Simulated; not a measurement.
# The valence band of Eu as photoemission sees it, part 4 of 4

What would valence photoemission of Eu look like, and what sets its shape?

DFT, PBE, plane-wave PAW, default files, scalar-relativistic (the session's first sound run).

So far. Step 3 (With spin–orbit coupling): Of the bands kept, 3 cross the Fermi level on this path (spinor bands, one electron each). Step 4 (With a Hubbard U): Of the bands kept, 5 cross the Fermi level on this path, both spins counted.

The database entry behind the starting cell differs from later determinations by our own check (about 0.5 % long), so it need not match the best structure at ambient conditions.

## (8) Other settings

This step: DFT, PBE, plane-wave PAW, default files, scalar-relativistic; changed: scf.occupations.method = "tetrahedron_uncorrected".

Some settings are changed to see whether the read-outs move.

File input.yaml:

```yaml
crystal:
  lattice:
    - [-2.303, 2.303, 2.303]
    - [2.303, -2.303, 2.303]
    - [2.303, 2.303, -2.303]
  atoms:
    - { symbol: Eu, position: [0.0, 0.0, 0.0], spin: 7.0 }
magnetization:
  spin_polarized: true
kpoints:
  mp_grid: { grid: [12, 12, 12] }
scf:
  occupations: { method: tetrahedron_uncorrected }
  n_extra_bands: 8
hamiltonian:
  xc: pbe
  pseudopotentials: { kind: paw }
output:
  forces: true
  stress: true
  dos:
    projected: true
    de: 0.05
    e_range: [-36, 12]
    nscf_kmesh: { grid: [22, 22, 22] }
```

Launch:

```bash
> dft run input.yaml --threads 2 --pin off --max-ram 4096MiB --backend cpu --events-out ev --progress --plain --runs-dir out
```

Numbers of over 12 decimals in the logs are rounded to 6 here.

Output:

```text
[...]
Crystal: 1 atoms, lattice volume = 48.859 Å³
Basis set: ecut = 420 eV, 959 PW (Γ), exchange–correlation on 54×54×54 points (8 copies of the dense FFT grid, shifted against one another)
Bands: 17, of which v1, the nominal top of the filled ones, is band 9 counted from 1 (8 counted from 0)
Symmetry: 48 space group operations
[...]
k-points: 72 of 1728
[...]
Starting moments: Σ|m| = 7 μB on 1 of 1 site
[...]
SCF iter   1: F=—  HF=-8764.604460 eV  |F-HF|=—  |Δ(HF+E_count)|=         —  Δρ=2.96e-1 (↑2.96e-1 ↓2.20e-1)  dr2=2.72e0  dr2_m=2.98e1  M=7.954 μB ∫|m|=7.954 μB  β_m=1.00  ethr=3.10e-3  ⟨swp⟩=5.5  Hψ=10709  notcnv=0
[...]
SCF iter  14: F=—  HF=-8766.421136 eV  |F-HF|=—  |Δ(HF+E_count)|=   1.99e-3  Δρ=2.30e-4 (↑1.67e-4 ↓2.30e-4)  dr2=1.70e-5  dr2_m=1.37e-5  M=7.293 μB ∫|m|=7.293 μB  β_m=0.30  ethr=1.16e-7  ⟨swp⟩=3.0  Hψ=5371  notcnv=0  defer=144
[...]
spin-set hold released at iteration 14 (settled: charge residual and site-moment steps within their bounds): the magnetisation degrees of freedom join the quasi-Newton model from the next iteration; the mixer history was flushed
SCF iter  15: F=—  HF=-8766.422130 eV  |F-HF|=—  |Δ(HF+E_count)|=   9.94e-4  Δρ=2.11e-4 (↑2.02e-4 ↓2.11e-4)  dr2=4.97e-7  dr2_m=1.90e-5  M=7.291 μB ∫|m|=7.291 μB  β_m=0.59  ethr=1.00e-7  ⟨swp⟩=2.8  Hψ=5315  notcnv=0  defer=142
[...]
SCF iter  21: F=-8766.423188 eV  HF=-8766.423188 eV  |F-HF|=1.12e-9  |Δ(HF+E_count)|=   6.34e-8  Δρ=2.48e-6 (↑2.48e-6 ↓6.95e-7)  dr2=2.70e-9  dr2_m=6.61e-10  M=7.278 μB ∫|m|=7.278 μB  ethr=6.71e-11  ⟨swp⟩=2.2  Hψ=10431  notcnv=0
SCF 1 converged in 21 iterations: F = -8766.423188 eV  dr2 = 2.70e-9
[...]
SCF converged after 21 iterations
an eigenvalue changed by more than its tolerance at an iteration that met the thresholds in force, so the SCF went on 1 time: the last check found none over its tolerance
Magnetization: 7.2783 μB (12.1392 up, 4.8608 down)
Absolute magnetization: 7.2783 μB (∫|ρ↑−ρ↓|)
[...]
Per-site moments (μB) at R_I (Å): [(7.053742, 1.645427)]
Free energy (F): -8766.423188 eV
[...]
Internal energy: -8766.423154 eV  (E = F + TS)
E sigma→0 (E₀):  -8766.423188 eV
Entropy (-TS):   -0.000034 eV (-0.034 meV/atom)
Fermi energy:    7.663972 eV
[...]
--- Stress (GPa, compression-positive) ---
       -1.591671       0.000000       0.000000
        0.000000      -1.591671       0.000000
       -0.000000       0.000000      -1.591671
  P = ⅓ Tr σ = -1.5917 GPa (-15.917 kbar)
--- Band table (eV; the first three rows and the last of 144) ---
  k-point 0 ↑: bands = [... 5 lower, 7.1042, 7.1042, 7.1042, 7.2203, 7.2203, 7.2203, 7.2541, 9.3753, ... 4 higher]
  k-point 1 ↑: bands = [... 5 lower, 7.1041, 7.1061, 7.1085, 7.2140, 7.2170, 7.2174, 7.2443, 9.2768, ... 4 higher]
  k-point 2 ↑: bands = [... 5 lower, 7.1042, 7.1101, 7.1217, 7.1980, 7.1980, 7.2112, 7.2337, 9.0278, ... 4 higher]
  k-point 71 ↓: bands = [... 5 lower, 7.5561, 11.3745, 11.3745, 11.3745, 11.6870, 11.9981, 11.9981, 11.9981, ... 4 higher]
```

It took 12 s on 2 threads of Arm Neoverse V2, shared host; peak memory 0.47 GiB.

This step gave:

| Property | Result |
| --- | --- |
| free energy | -8766.4232 eV |
| Fermi energy | 7.664 eV |
| magnetization | 7.278 μB |
| absolute magnetization | 7.278 μB |
| site moments | 7.054 μB |
| pressure | -1.592 GPa |
| share of occupied states in no projected shell | 0.0023 of the occupied states in the window |
| DOS at the Fermi level | 1.554 states/eV/cell |

This run's widths, added to any smearing of the DOS itself: Gaussian 0.15 eV, Lorentzian 0.2 eV plus 0.08 an eV of depth. Intensity against binding energy, zero at the Fermi level; values in % of the maximum within 13 eV:

| binding energy (eV) | 21.2 eV | 60 eV | 150 eV | 1486.7 eV | 5414.7 eV |
| --- | --- | --- | --- | --- | --- |
| -1 | 1.54 | 0.886 | 0.866 | 0.910 | 1.24 |
| 0 | 28.1 | 8.87 | 8.48 | 9.13 | 11.8 |
| 1 | 35.9 | 9.28 | 8.72 | 9.69 | 14.3 |
| 2 | 9.08 | 1.09 | 0.909 | 1.30 | 4.00 |
| 3 | 2.01 | 0.377 | 0.325 | 0.476 | 1.96 |
| 4 | 0.532 | 0.186 | 0.164 | 0.230 | 0.917 |
| 5 | 0.260 | 0.117 | 0.0995 | 0.150 | 0.670 |
| 6 | 0.162 | 0.0860 | 0.0679 | 0.122 | 0.683 |
| 7 | 0.111 | 0.0703 | 0.0502 | 0.111 | 0.752 |
| 8 | 0.0815 | 0.0627 | 0.0394 | 0.110 | 0.862 |
| 9 | 0.0623 | 0.0604 | 0.0328 | 0.117 | 1.02 |
| 10 | 0.0492 | 0.0625 | 0.0288 | 0.132 | 1.24 |
| 11 | 0.0399 | 0.0692 | 0.0268 | 0.157 | 1.56 |
| 12 | - | 0.0818 | 0.0266 | 0.197 | 2.02 |
| 13 | - | 0.104 | 0.0287 | 0.261 | 2.75 |
| 14 | - | 0.143 | 0.0343 | 0.371 | 3.99 |
| 15 | - | 0.221 | 0.0470 | 0.583 | 6.35 |
| 16 | - | 0.401 | 0.0782 | 1.07 | 11.8 |
| 17 | - | 0.963 | 0.178 | 2.60 | 28.7 |
| 18 | - | 2.51 | 0.454 | 6.80 | 75.1 |
| 19 | - | 1.76 | 0.318 | 4.75 | 52.5 |
| 20 | - | 2.04 | 0.368 | 5.53 | 61.1 |
| 21 | - | 1.84 | 0.333 | 5.00 | 55.2 |
| 22 | - | 0.701 | 0.129 | 1.90 | 20.9 |

Spectra as before, but with a recipe of its own (widths, and in some runs the light), which changes peak heights and what is resolved: Gaussian 0.15 eV, Lorentzian 0.2 eV plus 0.08 times the binding energy, unpolarised light, analyser at 54.7°, Fermi edge at 300 K; some photon energies differ too.

Side by side:

| quantity | this run | base run | difference |
| --- | --- | --- | --- |
| DOS at the Fermi level (states/eV/cell) | 1.5535 | 1.5102 | 0.0433 |

The free energy moves by 14.7 meV an atom against the base run, the DOS at the Fermi level from 1.51 to 1.55 states/eV.

## (9) Other settings: basis.ecutrho_ratio = 9

This step: DFT, PBE, plane-wave PAW, default files, scalar-relativistic; changed: basis.ecutrho_ratio = 9.

Some settings are changed to see whether the read-outs move.

input.yaml: that of step 8 with these lines changed.

```diff
@@ -12,3 +12,3 @@
 scf:
-  occupations: { method: tetrahedron_uncorrected }
+  occupations: { method: fermi_dirac, width: 0.05 }
   n_extra_bands: 8
@@ -25 +25,3 @@
     nscf_kmesh: { grid: [22, 22, 22] }
+basis:
+  ecutrho_ratio: 9
```

Output:

```text
[...]
Crystal: 1 atoms, lattice volume = 48.859 Å³
Basis set: ecut = 420 eV, 959 PW (Γ), exchange–correlation on 80×80×80 points (8 copies of the dense FFT grid, shifted against one another)
Bands: 17, of which v1, the nominal top of the filled ones, is band 9 counted from 1 (8 counted from 0)
Symmetry: 48 space group operations
[...]
k-points: 72 of 1728
[...]
Starting moments: Σ|m| = 7 μB on 1 of 1 site
[...]
SCF iter  13: F=-8766.437902 eV  HF=-8766.437902 eV  |F-HF|=4.24e-9  |Δ(HF+E_count)|=   1.35e-9  Δρ=2.34e-6 (↑2.34e-6 ↓5.90e-7)  dr2=3.38e-9  dr2_m=4.93e-10  M=7.338 μB ∫|m|=7.338 μB  ethr=1.38e-10  ⟨swp⟩=1.7  Hψ=6894  notcnv=0
SCF 1 converged in 13 iterations: F = -8766.437902 eV  dr2 = 3.38e-9
[...]
SCF converged after 13 iterations
[...]
Magnetization: 7.3377 μB (12.1688 up, 4.8312 down)
Absolute magnetization: 7.3377 μB (∫|ρ↑−ρ↓|, with the PAW one-centre terms)
[...]
Per-site moments (μB) at R_I (Å): [(7.081243, 1.645427)]
Free energy (F): -8766.437902 eV
[...]
Internal energy: -8766.424014 eV  (E = F + TS)
E sigma→0 (E₀):  -8766.430958 eV
Entropy (-TS):   -0.013888 eV (-13.888 meV/atom)
Fermi energy:    7.644043 eV
[...]
--- Stress (GPa, compression-positive) ---
       -1.564786      -0.000000      -0.000000
       -0.000000      -1.564786       0.000000
       -0.000000       0.000000      -1.564786
  P = ⅓ Tr σ = -1.5648 GPa (-15.648 kbar)
--- Band table (eV; the first three rows and the last of 144) ---
  k-point 0 ↑: bands = [... 5 lower, 7.0951, 7.0951, 7.0951, 7.2113, 7.2113, 7.2113, 7.2456, 9.3637, ... 4 higher]
  k-point 1 ↑: bands = [... 5 lower, 7.0949, 7.0970, 7.0994, 7.2049, 7.2080, 7.2083, 7.2359, 9.2648, ... 4 higher]
  k-point 2 ↑: bands = [... 5 lower, 7.0949, 7.1009, 7.1126, 7.1889, 7.1892, 7.2021, 7.2250, 9.0150, ... 4 higher]
  k-point 71 ↓: bands = [... 5 lower, 7.5852, 11.3808, 11.3808, 11.3808, 11.6822, 11.9923, 11.9923, 11.9923, ... 4 higher]
```

Wall time 11 s (2 threads); peak memory 0.51 GiB; 22 s of CPU time.

This step gave:

```
free energy             : -8766.4379 eV
energy at zero smearing : -8766.4310 eV
smearing term TS        : 0.01389 eV
Fermi energy            : 7.644 eV
magnetization           : 7.338 μB
absolute magnetization  : 7.338 μB
site moments            : 7.081 μB
pressure                : -1.565 GPa
DOS at the Fermi level  : 1.511 states/eV/cell
```

Maxima picked by a test of local sharpness, so broad peaks and shoulders can be missing; peaks within 0.45 eV of a curve's cut are left out. Valence peaks, by row:

| photon energy (eV) | binding energy (eV) | height (% of the maximum within 13 eV) | main shell | its share (%) |
| --- | --- | --- | --- | --- |
| 21.2 | 0.5 | 100 | Eu 4f | 60.5 |
| 60 | 20.5 | 12.07 | Eu 5p | 99.54 |
| 60 | 18.1 | 11.02 | Eu 5p | 99.43 |
| 60 | 0.5 | 100 | Eu 4f | 99.08 |
| 1487 | 20.5 | 32.33 | Eu 5p | 99.75 |
| 1487 | 18.1 | 29.49 | Eu 5p | 99.69 |
| 1487 | 0.5 | 100 | Eu 4f | 98.59 |
| 2984 | 20.5 | 117.9 | Eu 5p | 99.84 |
| 2984 | 18.1 | 107.5 | Eu 5p | 99.8 |
| 2984 | 0.5 | 100 | Eu 4f | 96.58 |
| 5415 | 20.5 | 364 | Eu 5p | 99.89 |
| 5415 | 18.1 | 332 | Eu 5p | 99.87 |
| 5415 | 0.5 | 100 | Eu 4f | 92.89 |

Spectra as before, but with a recipe of its own (widths, and in some runs the light), which changes peak heights and what is resolved: Gaussian 0.2 eV, Lorentzian 0.2 eV plus 0 times the binding energy, unpolarised light, analyser at 60°, Fermi edge at 300 K; some photon energies differ too.

The two runs compared:

| quantity | this run | base run | difference |
| --- | --- | --- | --- |
| DOS at the Fermi level (states/eV/cell) | 1.5108 | 1.5102 | 6.0e-4 |

The free energy moves by 0.0 meV an atom against the base run, the DOS at the Fermi level from 1.51 to 1.51 states/eV.

## (10) Outcome

```yaml
least_gap_on_the_mesh_and_the_path: under 0.05 eV or none
strongest_listed_peak_within_13_ev_of_the_zero_at_1486p7_ev: 0.5 eV binding, mostly Eu 4f
strongest_listed_peak_within_13_ev_of_the_zero_at_21p2_ev: 0.5 eV binding, mostly Eu 4f
eu_4f_centre_of_the_filled_part: -0.50 eV (6.9 states an atom)
pbe_12_s_on_2_threads: no clear gap, highest Al Kα peak within 13 eV at 0.5 eV (Eu 4f)
spin_orbit_3p1_min_on_2_threads: no clear gap, highest Al Kα peak within 13 eV at 0.5 eV (Eu 4f)
u_16_s_on_2_threads: no clear gap, highest Al Kα peak within 13 eV at 2.9 eV (Eu 4f)
lda_12_s_on_2_threads: no clear gap, highest Al Kα peak within 13 eV at 0.5 eV (Eu 4f)
r2scan_25_s_on_2_threads: no clear gap, highest Al Kα peak within 13 eV at 0.6 eV (Eu 4f)
another_hubbard_u_16_s_on_2_threads: no clear gap, highest Al Kα peak within 13 eV at 4.0 eV (Eu 4f)
other_settings_12_s_on_2_threads: no clear gap, highest Al Kα peak within 13 eV at 0.5 eV (Eu 4f)
other_settings_2_11_s_on_2_threads: no clear gap, highest Al Kα peak within 13 eV at 0.5 eV (Eu 4f)
```

What this shows: Eu is without a gap at the base level, and its valence spectrum changes with photon energy as the shells' cross sections do. At 21.2 eV the valence spectrum has its highest listed peak within 10.8 eV at 0.5 eV (Eu 4f). At 1486.7 eV the valence spectrum has its highest listed peak within 13 eV at 0.5 eV (Eu 4f). The shell named is the one with most of the intensity, cross sections included, not always the one with most states there. At 21.2 eV the area is led by Eu 5d (69 %), at 9251.7 eV by Eu 5p (93 %), a shell that the model's window at 21.2 eV leaves out. Kohn–Sham levels aren't quasiparticle energies, so peak positions are approximate. Each run has its own recipe for the spectra (widths, photon energies, in some runs the light), so peak heights and places can differ between runs for that reason too. The state is magnetic, reached from one typed start; no other magnetic start was tried. Band theory can't give the multiplets or the screened and unscreened peaks that open f shells show in photoemission, so the f part is a rough guide.

[Logs are printed without paths, hosts, clocks, repeated set-up lines and the standing remarks that a program may print on its own settings, such as how far it seeks lower states.]

[Hosts, paths, dates, database ids (printed as entryN), source tags and the programs' standing remarks are cut or masked in the printed files.]

[Maps of the electrostatic potential energy from the program leave out the sawtooth potential of an applied field or a dipole correction, so their vacuum need not be flat; work functions include it.]

[Peak lists hold at most the 14 tallest peaks of each spectrum; further lines can be left out.]
